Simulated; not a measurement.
An input for the program (CdIn2S4 (Cadmoindite)):

```yaml
crystal:
  lattice:
    - [0.0, 5.3985, 5.3985]
    - [5.3985, 0.0, 5.3985]
    - [5.3985, 5.3985, 0.0]
  atoms:
    - { symbol: Cd, position: [0.0, 0.0, 0.0] }
    - { symbol: Cd, position: [0.25, 0.25, 0.25] }
    - { symbol: In, position: [0.625, 0.625, 0.625] }
    - { symbol: In, position: [0.125, 0.625, 0.625] }
    - { symbol: In, position: [0.625, 0.625, 0.125] }
    - { symbol: In, position: [0.625, 0.125, 0.625] }
    - { symbol: S, position: [0.386, 0.386, 0.386] }
    - { symbol: S, position: [0.408, 0.864, 0.864] }
    - { symbol: S, position: [0.386, 0.386, 0.842] }
    - { symbol: S, position: [0.864, 0.408, 0.864] }
    - { symbol: S, position: [0.842, 0.386, 0.386] }
    - { symbol: S, position: [0.864, 0.864, 0.864] }
    - { symbol: S, position: [0.386, 0.842, 0.386] }
    - { symbol: S, position: [0.864, 0.864, 0.408] }
  symmetry: { detect: false }
kpoints:
  mp_grid: { grid: [2, 2, 2] }
hamiltonian:
  xc: lda
scf:
  occupations: { method: fixed }
gw:
  n_empty_bands: 332
  ecut_chi: 60
  qp_bands: [v4, c4]
  qp_kpoints: band_edges
  screening: { model: contour_deformation }
```

```sh
dft run input.yaml --threads 3 --pin off --max-ram 92160MiB --backend cuda --events-out ev --progress --plain --runs-dir out --devices 1 --max-vram 13GiB
```

Estimate wall time and host memory on 1 × NVIDIA H100 80GB HBM3 (shared by 6 runs) with 3 threads of AMD EPYC 7R13 (Zen 3), shared host.

It took 16 s; on shared hardware allow 8.2 s to 33 s. Peak host memory was 1.7 GiB. The sizes that set the cost: 6183 plane waves a state, 8 irreducible k points, 402 bands summed, 331 plane waves in the screening and 7 SCF cycles.

The screening grows as filled bands × empty bands × pairs of k points, times the square of the screening basis for the matrix.

[Paths, hosts, dates, memory and timing lines, banners, echoed tables and standing remarks are left out of the program output.]

[Logs are printed without paths, hosts, clocks, repeated set-up lines and the standing remarks that a program may print on its own settings, such as how far it seeks lower states.]

[Runs of the session that timed out or met a known fault of the program may be left out.]

[Cells called generated may have been cut or substituted from an entry of the Crystallography Open Database or the Materials Project.]

[Hosts, paths, dates, database ids (printed as entryN), source tags and the programs' standing remarks are cut or masked in the printed files.]
